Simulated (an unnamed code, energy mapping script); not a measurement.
# CrB2: exchange couplings from total energies

Aim: the exchange couplings of CrB2 from the energies of a few collinear orders, and the ordering temperature that they give.

Calculated with the unnamed code; PBEsol, SCF threshold 1e-05 eV; plane waves, collinear spin, no spin–orbit coupling.

In doubt: warnings of the run leave room for a lower electronic state (steps 5, 6), so energies may not be the lowest and differences between runs may mislead.

### 1. Starting point

It takes space group P6/mmm (No. 191, hexagonal). The conventional cell has a = 2.970 Å, b = 2.970 Å, c = 3.070 Å, α = 90.00°, β = 90.00°, γ = 120.00°. Cr has 12 B at 2.30 Å nearest. B has 3 B at 1.71 Å and 6 Cr at 2.30 Å nearest. Farther neighbours are not listed.

Coordinates:

```cif
data_structure
_symmetry_space_group_name_H-M 'P 1'
_symmetry_Int_Tables_number 1
_cell_length_a 2.9700
_cell_length_b 2.9700
_cell_length_c 3.0700
_cell_angle_alpha 90.000
_cell_angle_beta 90.000
_cell_angle_gamma 120.000
_cell_volume 23.45
loop_
_atom_site_label
_atom_site_type_symbol
_atom_site_fract_x
_atom_site_fract_y
_atom_site_fract_z
_atom_site_occupancy
Cr1 Cr 0.00000 0.00000 0.00000 1
B2 B 0.33333 0.66667 0.50000 1
B3 B 0.66667 0.33333 0.50000 1
```

A plain semilocal functional is the cheapest rung. It tends to spread open shells too far. Settings are also changed on purpose: SCF threshold 1e-05 eV.

### 2. Order 1: parallel, cell A of 6 atoms

Each cell gets its own parallel run on the same mesh, so that most of the mesh error cancels in the differences.

File input.yaml:

```yaml
crystal:
  lattice:
    - [2.97, 0.0, 0.0]
    - [1.485, -2.572095449, -3.07]
    - [1.485, 2.572095449, -3.07]
  atoms:
    - { symbol: Cr, position: [0.0, 0.0, 0.0], spin: 2.5 }
    - { symbol: Cr, position: [0.5, 0.5, 0.5], spin: 2.5 }
    - { symbol: B, position: [0.25, 0.416666667, 0.083333334] }
    - { symbol: B, position: [0.75, 0.916666666, 0.583333333] }
    - { symbol: B, position: [0.75, 0.583333334, 0.916666666] }
    - { symbol: B, position: [0.25, 0.083333334, 0.416666666] }
magnetization:
  spin_polarized: true
kpoints:
  mp_grid: { grid: [14, 14, 14] }
hamiltonian:
  xc: pbesol
scf:
  occupations: { method: fermi_dirac, width: 0.1 }
  convergence: { dr2_threshold: 1.0e-05 }
output:
  eigenvalues: true
```

On the command line:

```
> dft run input.yaml --threads 4 --pin off --max-ram 8192MiB --backend cpu --events-out ev --progress --plain --runs-dir out
```

Numbers of over 12 decimals in the logs are rounded to 6 here.

Log:

```text
Engine: dft, aarch64-unknown-linux-gnu
Pseudopotentials: kind: paw
Pseudopotential: Cr, paw, valence charge 14, recommended cutoff 420 eV (normal), Cr.paw
Pseudopotential: B, paw, valence charge 3, recommended cutoff 420 eV (normal), B.paw
Functional definition: PBEsol
  exchange = pbesol_x
  correlation = pbesol_c
Crystal: 6 atoms, lattice volume = 46.904 Å³
Basis set: ecut = 420 eV, 907 PW (Γ)
Bands: 29, of which v1, the nominal top of the filled ones, is band 20 counted from 1 (19 counted from 0)
Symmetry: 16 space group operations
Space group: P6/mmm (ITA 191), of the structure as read, at distance tolerance 3.6e-5 Å
Magnetic group: BNS 191.233 (UNI 1463), of the structure as read, at distance tolerance 3.6e-5 Å
k-points: 428 of 2744
Non-local potential: Cr, projectors of the file, l = 0: 3, l = 1: 2, l = 2: 3, l = 3: 1
Non-local potential: B, projectors of the file, l = 0: 2, l = 1: 2, l = 2: 1
PAW form: soft (Blöchl's): semilocal exchange-correlation on the pseudo side does not see the compensation charge
PAW frozen core: Cr, regenerated for the run's functional, and the local potential with it (the file was generated under x = pbe(κ = 0.804, μ = 0.219515), c = pbe(β = 0.066725))
PAW frozen core: B, regenerated for the run's functional, and the local potential with it (the file was generated under x = pbe(κ = 0.804, μ = 0.219515), c = pbe(β = 0.066725))
PAW one-centre angular grid: Cr, 590 points (default); XC on 64 Gauss nodes
PAW one-centre angular grid: B, 110 points (default); XC on 64 Gauss nodes
Initial density: superposition of atomic densities (chi_scale 0.1, normalization cell)
Starting moments: Σ|m| = 5 μB on 2 of 6 sites
Initial wavefunctions: pseudopotential atomic-orbital guess
Functional: x = pbesol(κ = 0.804, μ = 0.123457), c = pbesol(β = 0.046)
SCF iter   1: F=—  HF=-7322.069461 eV  |F-HF|=—  |Δ(HF+E_count)|=         —  Δρ=2.40e-1 (↑2.40e-1 ↓6.53e-2)  dr2=4.58e1  dr2_m=5.11e0  M=1.000 μB ∫|m|=1.088 μB  β_m=0.30  ethr=3.10e-3  ⟨swp⟩=5.6  Hψ=96509  notcnv=0
Mixer restart at iter 1: flushing history
preconditioner: auto → Kerker (q_TF=auto, 2.657 Å⁻¹)  [metal: Δε(μ)=0.001 eV  Ē_g=9.702 eV  σ=0.100 eV  W_gap=0.00  n_scr=16 (ndim 8)  ℏωp=26.6 eV  f_vac=0.000  D(μ)=3.48/eV (n_scr^D=40)]
spin=Collinear: Kerker preconditioning applied to the charge; magnetization (m = ρ↑ − ρ↓) channel mixes plain (no charge-response kernel on spin).
SCF iter   2: F=—  HF=-7314.283062 eV  |F-HF|=—  |Δ(HF+E_count)|=    7.79e0  Δρ=1.12e-1 (↑1.12e-1 ↓4.02e-2)  dr2=1.11e1  dr2_m=1.44e0  M=1.525 μB ∫|m|=1.571 μB  β_m=0.42  ethr=3.10e-3  ⟨swp⟩=3.3  Hψ=64646  notcnv=0  defer=90
SCF iter   3: F=—  HF=-7310.800790 eV  |F-HF|=—  |Δ(HF+E_count)|=    3.48e0  Δρ=2.65e-2 (↑2.65e-2 ↓1.83e-2)  dr2=5.08e-1  dr2_m=4.53e-2  M=2.321 μB ∫|m|=2.411 μB  β_m=0.60  ethr=3.10e-3  ⟨swp⟩=3.3  Hψ=55811  notcnv=0  defer=53
SCF iter   4: F=—  HF=-7311.067565 eV  |F-HF|=—  |Δ(HF+E_count)|=   2.67e-1  Δρ=8.56e-3 (↑7.36e-3 ↓8.56e-3)  dr2=4.97e-2  dr2_m=4.25e-3  M=2.305 μB ∫|m|=2.444 μB  β_m=0.61  ethr=1.27e-3  ⟨swp⟩=2.1  Hψ=54875  notcnv=0  defer=108
SCF iter   5: F=—  HF=-7311.229421 eV  |F-HF|=—  |Δ(HF+E_count)|=   1.62e-1  Δρ=6.96e-3 (↑3.71e-3 ↓6.96e-3)  dr2=4.61e-2  dr2_m=2.17e-3  M=2.287 μB ∫|m|=2.438 μB  β_m=0.80  ethr=1.24e-4  ⟨swp⟩=3.0  Hψ=47612  notcnv=0  defer=108
SCF iter   6: F=—  HF=-7311.271812 eV  |F-HF|=—  |Δ(HF+E_count)|=   4.24e-2  Δρ=3.96e-3 (↑3.96e-3 ↓2.79e-3)  dr2=7.74e-4  dr2_m=4.78e-3  M=2.202 μB ∫|m|=2.342 μB  β_m=0.90  ethr=1.15e-4  ⟨swp⟩=2.2  Hψ=43402  notcnv=0  defer=108
SCF iter   7: F=—  HF=-7311.270894 eV  |F-HF|=—  |Δ(HF+E_count)|=   9.19e-4  Δρ=1.59e-3 (↑1.59e-3 ↓1.27e-3)  dr2=4.36e-5  dr2_m=8.67e-4  M=2.182 μB ∫|m|=2.314 μB  β_m=0.95  ethr=1.93e-6  ⟨swp⟩=2.1  Hψ=41147  notcnv=0  defer=107
SCF iter   8: F=—  HF=-7311.270847 eV  |F-HF|=—  |Δ(HF+E_count)|=   4.66e-5  Δρ=9.74e-4 (↑9.74e-4 ↓7.75e-4)  dr2=1.84e-5  dr2_m=3.26e-4  M=2.170 μB ∫|m|=2.299 μB  β_m=0.98  ethr=1.09e-7  ⟨swp⟩=2.2  Hψ=36199  notcnv=0  defer=107
SCF iter   9: F=—  HF=-7311.270810 eV  |F-HF|=—  |Δ(HF+E_count)|=   3.72e-5  Δρ=1.08e-4 (↑1.08e-4 ↓5.12e-5)  dr2=2.58e-6  dr2_m=2.52e-6  M=2.155 μB ∫|m|=2.279 μB  β_m=0.99  ethr=4.61e-8  ⟨swp⟩=2.3  Hψ=39803  notcnv=0  defer=107
iter 10 met the thresholds in force, and the SCF goes on: an eigenvalue changes by 2.36 meV, over its tolerance of 0.50 meV (output.eigenvalues, Limitations)
SCF iter  10: F=-7311.270809 eV  HF=-7311.270809 eV  |F-HF|=5.05e-7  |Δ(HF+E_count)|=   7.33e-7  Δρ=1.96e-5 (↑1.62e-5 ↓1.96e-5)  dr2=5.48e-7  dr2_m=2.12e-8  M=2.154 μB ∫|m|=2.279 μB  β_m=0.99  ethr=6.45e-9  ⟨swp⟩=2.4  Hψ=81230  notcnv=0
iter 11 met the thresholds in force, and the SCF goes on: an eigenvalue changes by 0.62 meV, over its tolerance of 0.50 meV (output.eigenvalues, Limitations)
SCF iter  11: F=-7311.270809 eV  HF=-7311.270809 eV  |F-HF|=3.74e-8  |Δ(HF+E_count)|=   8.09e-8  Δρ=5.93e-6 (↑5.93e-6 ↓4.45e-6)  dr2=4.59e-8  dr2_m=1.46e-9  M=2.154 μB ∫|m|=2.278 μB  β_m=1.00  ethr=1.37e-9  ⟨swp⟩=1.0  Hψ=54499  notcnv=0
Mixer restart at iter 11: flushing history
SCF iter  12: F=-7311.270809 eV  HF=-7311.270809 eV  |F-HF|=2.16e-7  |Δ(HF+E_count)|=   2.74e-8  Δρ=1.25e-5 (↑1.25e-5 ↓7.46e-6)  dr2=2.25e-7  dr2_m=3.07e-9  M=2.154 μB ∫|m|=2.278 μB  ethr=1.15e-10  ⟨swp⟩=1.0  Hψ=68078  notcnv=0
SCF 1 converged in 12 iterations: F = -7311.270809 eV  dr2 = 2.25e-7
  greatest PAW one-centre occupation: 1.000 electrons in one spin orbital (limit 2), on the Cr atom at site 1 (counted from 0), in its partial waves of l = 0
the search or the solves at the SCF's close seem to have found levels that the self-consistency loop had missed (the run counts 3). By its estimate they hold under 1e-12 electrons; where the run keeps them, the occupations were computed again with them
SCF converged after 12 iterations
an eigenvalue changed by more than its tolerance at an iteration that met the thresholds in force, so the SCF went on 2 times, its first undamped step at iteration 11: the last check found none over its tolerance
Magnetization: 2.1538 μB (21.0769 up, 18.9231 down)
Absolute magnetization: 2.2780 μB (∫|ρ↑−ρ↓|, with the PAW one-centre terms)
Spin contamination: 0.0256 ħ² per cell (⟨S²⟩ above its minimum at these occupations)
Per-site moments (μB) at R_I (Å): [(1.010662, 0.949335), (1.010662, 0.949335), (-0.008837, 0.707326), (-0.008837, 0.707326), (-0.008837, 0.707326), (-0.008837, 0.707326)]
Free energy (F): -7311.270809 eV
Harris-Foulkes:  -7311.270809 eV  (|F-HF|=2.16e-7)
Internal energy: -7311.127702 eV  (E = F + TS)
E sigma→0 (E₀):  -7311.199255 eV
Entropy (-TS):   -0.143107 eV (-23.851 meV/atom)
Fermi energy:    16.408591 eV
--- Per-component energies (eV) ---
  E_band       = -278.761280
  E_kinetic    = 890.188552
  E_local      = -2929.361990  (includes V_loc(G=0)·N_el)
  E_nonlocal   = 206.881763
  E_hartree    = 1278.393479
  E_xc         = -408.906240
  E_vxc        = -512.447349  (∫ρ·V_xc dr)
  E_paw        = -2637.995438  (= ΣΔE_a)
  E_vpaw       = -490.840723  (= ΣTr[D̂ρ^β])
  E_aug_tail   = 0.000790  (compensation charges beyond the density's cutoff)
  E_ewald      = -3710.707461
  E_core_change = 0.378843  (= ΣΔE_core)
  E_smearing   = -0.143107  (= −TS)
  E_closure    = 0.000000  (closes the sum)
  Σ components = -7311.270809   (vs F -7311.270809, Δ=0.00e0)
--- Band table (eV; the first three rows and the last of 856) ---
  k-point 0 ↑: bands = [... 16 lower, 12.7228, 13.6037, 15.9697, 15.9698, 16.2525, 16.5530, 18.5178, 18.5179, ... 5 higher]
  k-point 1 ↑: bands = [... 16 lower, 12.5858, 13.6833, 15.9351, 16.0075, 16.2388, 16.5221, 18.3835, 18.3939, ... 5 higher]
  k-point 2 ↑: bands = [... 16 lower, 12.6267, 13.8075, 15.8283, 16.1045, 16.1967, 16.4290, 18.0841, 18.1252, ... 5 higher]
  k-point 427 ↓: bands = [... 16 lower, 13.0602, 13.0602, 17.4496, 17.4496, 17.5220, 17.5220, 17.9001, 17.9001, ... 5 higher]
```

Elapsed: 72 s, on 4 threads of Arm Neoverse N1, shared host; peak memory 1 GiB.

The run ends ferromagnetic.

### 3. Order 2: compensated +−, cell A of 6 atoms

This order reverses 4 of the 6 neighbours at 2.97 Å, 2 of the 2 neighbours at 3.07 Å and 4 of the 12 neighbours at 4.27 Å, counted for an average magnetic atom.

Changes to input.yaml since step 2:

```diff
@@ -7,3 +7,3 @@
     - { symbol: Cr, position: [0.0, 0.0, 0.0], spin: 2.5 }
-    - { symbol: Cr, position: [0.5, 0.5, 0.5], spin: 2.5 }
+    - { symbol: Cr, position: [0.5, 0.5, 0.5], spin: -2.5 }
     - { symbol: B, position: [0.25, 0.416666667, 0.083333334] }
```

Log:

```text
[...]
Crystal: 6 atoms, lattice volume = 46.904 Å³
Basis set: ecut = 420 eV, 907 PW (Γ)
Bands: 29, of which v1, the nominal top of the filled ones, is band 20 counted from 1 (19 counted from 0)
Symmetry: 8 space group operations
[...]
k-points: 428 of 2744
[...]
Starting moments: Σ|m| = 5 μB on 2 of 6 sites
Starting magnetic order: antiferromagnet; a translation exchanges its spin sublattices: spin-degenerate at every k-point
[...]
WARN: the translation (0.5, 0.5, 0.5) carries every atom to within crystal.symmetry.tolerance of an atom of its element with the starting moment reversed, but both spin channels are solved: site 4 translated lies 8.66e-10 (fractional; 3.07e-9 Å) from site 5 (counted from 0 in this solve's list of atoms, which can differ from the deck's where the deck declares a space group, asks for a supercell or sets defects), and  [...]
SCF iter   1: F=—  HF=-7321.965005 eV  |F-HF|=—  |Δ(HF+E_count)|=         —  Δρ=1.72e-1 (↑1.72e-1 ↓1.72e-1)  dr2=4.60e1  dr2_m=4.47e0  M=-0.000 μB ∫|m|=1.319 μB  β_m=0.30  ethr=3.10e-3  ⟨swp⟩=5.7  Hψ=99564  notcnv=0  defer=2
[...]
SCF iter  12: F=-7311.244108 eV  HF=-7311.244108 eV  |F-HF|=9.63e-9  |Δ(HF+E_count)|=   4.49e-8  Δρ=2.90e-6 (↑2.90e-6 ↓2.80e-6)  dr2=1.24e-8  dr2_m=3.02e-10  M=-0.000 μB ∫|m|=2.583 μB  ethr=2.57e-9  ⟨swp⟩=1.0  Hψ=53072  notcnv=0
SCF 1 converged in 12 iterations: F = -7311.244108 eV  dr2 = 1.24e-8
[...]
SCF converged after 12 iterations
[...]
Magnetization: -0.0000 μB (20.0000 up, 20.0000 down)
Absolute magnetization: 2.5866 μB (∫|ρ↑−ρ↓|, with the PAW one-centre terms)
[...]
Per-site moments (μB) at R_I (Å): [(1.111814, 0.949335), (-1.111834, 0.949335), (-1.3422417236765604e-7, 0.707326), (-1.3422417244965203e-7, 0.707326), (-1.342241723751836e-7, 0.707326), (-1.3422417246221676e-7, 0.707326)]
Free energy (F): -7311.244108 eV
[...]
Internal energy: -7311.107303 eV  (E = F + TS)
E sigma→0 (E₀):  -7311.175706 eV
Entropy (-TS):   -0.136805 eV (-22.801 meV/atom)
Fermi energy:    16.517873 eV
[...]
--- Band table (eV; the first three rows and the last of 856) ---
  k-point 0 ↑: bands = [... 16 lower, 13.1209, 13.6355, 16.2431, 16.3148, 17.0140, 17.0717, 18.7473, 18.9112, ... 5 higher]
  k-point 1 ↑: bands = [... 16 lower, 12.8972, 13.8062, 16.2736, 16.2768, 16.9778, 17.0569, 18.6225, 18.7871, ... 5 higher]
  k-point 2 ↑: bands = [... 16 lower, 12.8054, 14.0270, 16.1548, 16.3474, 16.8822, 17.0167, 18.3364, 18.5141, ... 5 higher]
  k-point 427 ↓: bands = [... 16 lower, 12.7240, 12.7267, 16.2714, 16.6839, 17.1948, 17.3713, 17.5676, 17.6897, ... 5 higher]
```

Wall time 62 s (4 threads); peak memory 1.1 GiB.

The run ends antiferromagnetic, 11.77 meV a magnetic atom above the parallel order of its cell (energies taken at zero occupation width, not the printed F).

### 4. Parallel start in cell B (6 atoms)

The parallel order again, as the reference for this cell.

This run holds the same structure in another cell (b 4.272 → 2.970 Å, c 4.272 → 6.140 Å, α 74.0 → 90.0°, β 69.7 → 90.0°, γ 69.7 → 120.0°).

input.yaml, the sections that differ from step 3:

```yaml
crystal:
  lattice:
    - [2.97, 0.0, 0.0]
    - [-1.485, 2.572095449, 0.0]
    - [0.0, 0.0, 6.14]
  atoms:
    - { symbol: Cr, position: [0.0, 0.0, 0.0], spin: 2.5 }
    - { symbol: Cr, position: [0.0, 0.0, 0.5], spin: 2.5 }
    - { symbol: B, position: [0.333333333, 0.666666667, 0.25] }
    - { symbol: B, position: [0.333333333, 0.666666667, 0.75] }
    - { symbol: B, position: [0.666666667, 0.333333333, 0.25] }
    - { symbol: B, position: [0.666666667, 0.333333333, 0.75] }
kpoints:
  mp_grid: { grid: [15, 15, 7] }
# magnetization, hamiltonian, scf, output: as in step 3
```

Log:

```text
[...]
Crystal: 6 atoms, lattice volume = 46.904 Å³
Basis set: ecut = 420 eV, 909 PW (Γ)
Bands: 29, of which v1, the nominal top of the filled ones, is band 20 counted from 1 (19 counted from 0)
Symmetry: 48 space group operations
[...]
k-points: 108 of 1575
[...]
Starting moments: Σ|m| = 5 μB on 2 of 6 sites
[...]
k-point 0 ↑: bands = [... 16 lower, 14.3810, 14.7530, 14.7530, 15.4812, 15.4812, 15.8424, 15.9691, 15.9691, ... 5 higher]
  k-point 1 ↑: bands = [... 16 lower, 14.4035, 14.4397, 14.4397, 15.7692, 15.8569, 15.8569, 15.8708, 15.8708, ... 5 higher]
  k-point 2 ↑: bands = [... 16 lower, 14.4454, 14.6114, 14.6114, 15.5629, 15.5726, 15.5726, 16.4931, 16.4931, ... 5 higher]
  k-point 107 ↓: bands = [... 16 lower, 13.0911, 13.0911, 17.4910, 17.5111, 17.5111, 17.6217, 17.9437, 17.9437, ... 5 higher]
[key lines of the parts left out:]
SCF converged after 10 iterations
Magnetization: 2.1541 μB (21.0770 up, 18.9230 down)
Free energy (F): -7311.270862 eV
Fermi energy:    16.408388 eV
```

Run time: 13 s. Hardware: 4 threads; peak memory 0.51 GiB.

The run ends ferromagnetic. For each magnetic atom its energy differs from the parallel run of the first cell by -0.04 meV, an error that one common reference would have brought in.

### 5. Run 4 (compensated +−; cell B, 6 atoms)

This order reverses 0 of the 6 neighbours at 2.97 Å, 2 of the 2 neighbours at 3.07 Å and 12 of the 12 neighbours at 4.27 Å, counted for an average magnetic atom.

Changes to input.yaml since step 4:

```diff
@@ -7,3 +7,3 @@
     - { symbol: Cr, position: [0.0, 0.0, 0.0], spin: 2.5 }
-    - { symbol: Cr, position: [0.0, 0.0, 0.5], spin: 2.5 }
+    - { symbol: Cr, position: [0.0, 0.0, 0.5], spin: -2.5 }
     - { symbol: B, position: [0.333333333, 0.666666667, 0.25] }
```

Log:

```text
[...]
Crystal: 6 atoms, lattice volume = 46.904 Å³
Basis set: ecut = 420 eV, 909 PW (Γ)
Bands: 29, of which v1, the nominal top of the filled ones, is band 20 counted from 1 (19 counted from 0)
Symmetry: 24 space group operations
[...]
k-points: 108 of 1575
[...]
Starting moments: Σ|m| = 5 μB on 2 of 6 sites
[...]
k-point 0 ↑: bands = [... 16 lower, 14.5541, 15.2355, 15.2355, 15.4899, 15.4899, 16.4013, 16.4013, 16.5897, ... 5 higher]
  k-point 1 ↑: bands = [... 16 lower, 14.6061, 14.7341, 14.7341, 16.0332, 16.0332, 16.2885, 16.2885, 16.5308, ... 5 higher]
  k-point 2 ↑: bands = [... 16 lower, 14.6464, 14.7483, 14.7483, 16.0194, 16.0194, 16.3771, 16.6874, 16.6874, ... 5 higher]
  k-point 107 ↓: bands = [... 16 lower, 12.8943, 12.8943, 16.0453, 16.9989, 16.9989, 17.4705, 17.6220, 17.6220, ... 5 higher]
[key lines of the parts left out:]
SCF converged after 12 iterations
Magnetization: 0.0011 μB (20.0005 up, 19.9995 down)
Free energy (F): -7311.232092 eV
Fermi energy:    16.414101 eV
```

Run time: 18 s. Hardware: 4 threads; peak memory 0.53 GiB.

The run ends antiferromagnetic, 26.73 meV a magnetic atom above the parallel order of its cell (energies taken at zero occupation width, not the printed F).

### 6. Order 5: parallel, cell C of 6 atoms

The parallel order again, as the reference for this cell.

This run holds the same structure in another cell (b 2.970 → 3.070 Å, c 6.140 → 5.144 Å, γ 120.0 → 90.0°).

input.yaml, the sections that differ from step 5:

```yaml
crystal:
  lattice:
    - [-2.97, 0.0, 0.0]
    - [0.0, 0.0, -3.07]
    - [0.0, -5.144190898, 0.0]
  atoms:
    - { symbol: Cr, position: [0.5, 0.0, 0.5], spin: 2.5 }
    - { symbol: Cr, position: [0.0, 0.0, 0.0], spin: 2.5 }
    - { symbol: B, position: [0.500000001, 0.5, 0.166666666] }
    - { symbol: B, position: [0.0, 0.5, 0.666666666] }
    - { symbol: B, position: [0.0, 0.5, 0.333333334] }
    - { symbol: B, position: [0.499999999, 0.5, 0.833333334] }
kpoints:
  mp_grid: { grid: [13, 13, 8] }
# magnetization, hamiltonian, scf, output: as in step 5
```

Log:

```text
[...]
Crystal: 6 atoms, lattice volume = 46.904 Å³
Basis set: ecut = 420 eV, 895 PW (Γ)
Bands: 29, of which v1, the nominal top of the filled ones, is band 20 counted from 1 (19 counted from 0)
Symmetry: 16 space group operations
[...]
k-points: 245 of 1352
[...]
Starting moments: Σ|m| = 5 μB on 2 of 6 sites
[...]
k-point 0 ↑: bands = [... 16 lower, 12.7209, 13.6037, 15.5925, 15.9673, 15.9676, 16.4175, 16.9094, 18.5166, ... 5 higher]
  k-point 1 ↑: bands = [... 16 lower, 12.7484, 13.4878, 15.6063, 15.9528, 16.1653, 16.4225, 16.8416, 18.1958, ... 5 higher]
  k-point 2 ↑: bands = [... 16 lower, 12.8230, 13.2293, 15.6456, 15.9108, 16.4533, 16.6630, 16.6896, 17.5623, ... 5 higher]
  k-point 244 ↓: bands = [... 16 lower, 12.2057, 12.2057, 17.5748, 17.5748, 17.8205, 17.8205, 19.3261, 19.3261, ... 5 higher]
[key lines of the parts left out:]
SCF converged after 12 iterations
Magnetization: 2.1668 μB (21.0834 up, 18.9166 down)
Free energy (F): -7311.271022 eV
Fermi energy:    16.408424 eV
```

Run time: 38 s. Hardware: 4 threads; peak memory 0.72 GiB; 2.4 min of CPU time.

The run ends ferromagnetic. For each magnetic atom its energy differs from the parallel run of the first cell by -0.23 meV, an error that one common reference would have brought in.

### 7. Order 6: compensated +−, cell C of 6 atoms

This order reverses 4 of the 6 neighbours at 2.97 Å, 0 of the 2 neighbours at 3.07 Å and 8 of the 12 neighbours at 4.27 Å, counted for an average magnetic atom.

Changes to input.yaml since step 6:

```diff
@@ -7,3 +7,3 @@
     - { symbol: Cr, position: [0.5, 0.0, 0.5], spin: 2.5 }
-    - { symbol: Cr, position: [0.0, 0.0, 0.0], spin: 2.5 }
+    - { symbol: Cr, position: [0.0, 0.0, 0.0], spin: -2.5 }
     - { symbol: B, position: [0.500000001, 0.5, 0.166666666] }
```

Log:

```text
[...]
Crystal: 6 atoms, lattice volume = 46.904 Å³
Basis set: ecut = 420 eV, 895 PW (Γ)
Bands: 29, of which v1, the nominal top of the filled ones, is band 20 counted from 1 (19 counted from 0)
Symmetry: 8 space group operations
[...]
k-points: 245 of 1352
[...]
Starting moments: Σ|m| = 5 μB on 2 of 6 sites
[...]
k-point 0 ↑: bands = [... 16 lower, 13.5643, 13.6297, 15.7219, 16.3496, 16.6405, 16.8394, 17.5350, 18.8525, ... 5 higher]
  k-point 1 ↑: bands = [... 16 lower, 13.5383, 13.6126, 15.7275, 16.5225, 16.6337, 16.8184, 17.4200, 18.5528, ... 5 higher]
  k-point 2 ↑: bands = [... 16 lower, 13.3280, 13.7445, 15.7414, 16.6169, 16.7653, 16.9695, 17.1184, 18.0164, ... 5 higher]
  k-point 244 ↓: bands = [... 16 lower, 12.0825, 12.0982, 16.1711, 16.7874, 17.2361, 17.9481, 18.6785, 18.7989, ... 5 higher]
[key lines of the parts left out:]
SCF converged after 11 iterations
Magnetization: 0.0000 μB (20.0000 up, 20.0000 down)
Free energy (F): -7311.332303 eV
Fermi energy:    16.444396 eV
```

Run time: 19 s. Hardware: 4 threads; peak memory 0.7 GiB.

The run ends antiferromagnetic, 39.51 meV a magnetic atom below the parallel order of its cell (energies taken at zero occupation width, not the printed F).

[end of part 1 of 2]

[Logs and program files are shortened in this print: banners, set-up blocks, solver, clock and traceback lines can be left out without a mark of their own.]

[Logs are printed without paths, hosts, clocks, repeated set-up lines and the standing remarks that a program may print on its own settings, such as how far it seeks lower states.]

[Hosts, paths, dates, database ids (printed as entryN), source tags and the programs' standing remarks are cut or masked in the printed files.]

[Where a cell is said to come from a database of computed structures, the database is the Materials Project.]
